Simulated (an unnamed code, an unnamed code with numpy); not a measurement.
## HfO2: Seebeck coefficient, 900 K against p-type doping, fitted and tested on a withheld row

System: HfO2, 1 Hf and 2 O in the cell, space group Fm-3m. Cell as run: a = 3.567, b = 3.567, c = 3.567 Å, angles 60.0, 60.0, 60.0°, 3 atoms. From the study “Band extrema and thermoelectric coefficients of HfO2”.

Method: DFT PBEsol, scalar-relativistic, plane waves, PAW; PAW set soft_1 (unnamed code). Settings shared by all rows: cutoff 600 eV. Semilocal functionals usually give gaps that are too small, and light masses that are too light along with them. Spin–orbit coupling is left out, which can shift and split bands of the heavier elements.

Boltzmann transport in rigid bands with a constant relaxation time, without phonon drag. Mean of the diagonal.

The table, with one value held back:

```csv
p-type doping (cm⁻³),"Seebeck coefficient, 900 K (μV/K)"
1.000e17,974.2
1.000e18,?
3.000e18,681.1
1.000e19,577.5
3.000e19,483.0
1.000e20,380.0
3.000e20,287.6
1.000e21,191.1
```

Q: Fit the rows given and predict the Seebeck coefficient, 900 K at p-type doping = 1.000e18 cm⁻³.

**Law.** For a non-degenerate semiconductor the Seebeck coefficient moves by (k/e) ln 10 = 198 μV/K for each decade of carriers, a straight line in log10 n. Only rows with |S| over 200 μV/K (a picked bound, near the onset of degeneracy) and past any maximum of |S| are used. In symbols, S = c0 + c1 log10 n, with Seebeck coefficient, 900 K in μV/K.

**Fit.** Least squares on 6 rows: the means are 19.0718 for log10 n and 563.9 for the value; the sums about the means are Sxx = 7.65163 and Sxy = -1512.48. So c1 = Sxy/Sxx = -197.668 and c0 = 563.9 − c1 × 19.0718 = 4333.79.

```csv
p-type doping (cm⁻³),log10 n,computed,fit,computed − fit
1.000e17,17,974.2,973.43,0.77
3.000e18,18.477,681.1,681.48,-0.38
1.000e19,19,577.5,578.10,-0.60
3.000e19,19.477,483.0,483.81,-0.81
1.000e20,20,380.0,380.43,-0.43
3.000e20,20.477,287.6,286.14,1.46
```

The slope is -198 μV/K a decade, 100 % of the non-degenerate 198.

**Prediction.** At p-type doping = 1.000e18 cm⁻³, log10 n = 18, so the law predicts 775.77 μV/K. The computed value is 775.8 μV/K, within one unit of its last digit of the prediction. The row lies between fitted rows, so this is an interpolation. The miss is of the size of the rounding of the printed values.

Wall times in the study that this comes from, which may hold more runs than are used here (unnamed code, PBEsol, HfO2, 3 atoms, k-mesh 6×6×6, cutoff 600 eV), all on 4 threads of Arm Neoverse V2, shared host:

| run | dense mesh | runs | wall time |
| --- | --- | --- | --- |
| SCF | – | 1 | 0.63 s |
| cell relaxation | – | 3 | 1.4 to 1.8 s each |
| SCF, dense-mesh levels and bands, from a saved state | 18×18×18 | 1 | 2.8 s |
| SCF and states at listed k-points, from a saved state | – | 3 | 0.78 to 2.6 s each |

Each time is that of one step. Some steps read the files of earlier runs, which need not all be listed here.

[Launcher and loader lines and one remark on files are left out of these logs.]

[Logs are printed without paths, hosts, clocks, repeated set-up lines and the standing remarks that a program may print on its own settings, such as how far it seeks lower states.]

[Hosts, paths, dates, database ids (printed as entryN), source tags and the programs' standing remarks are cut or masked in the printed files.]
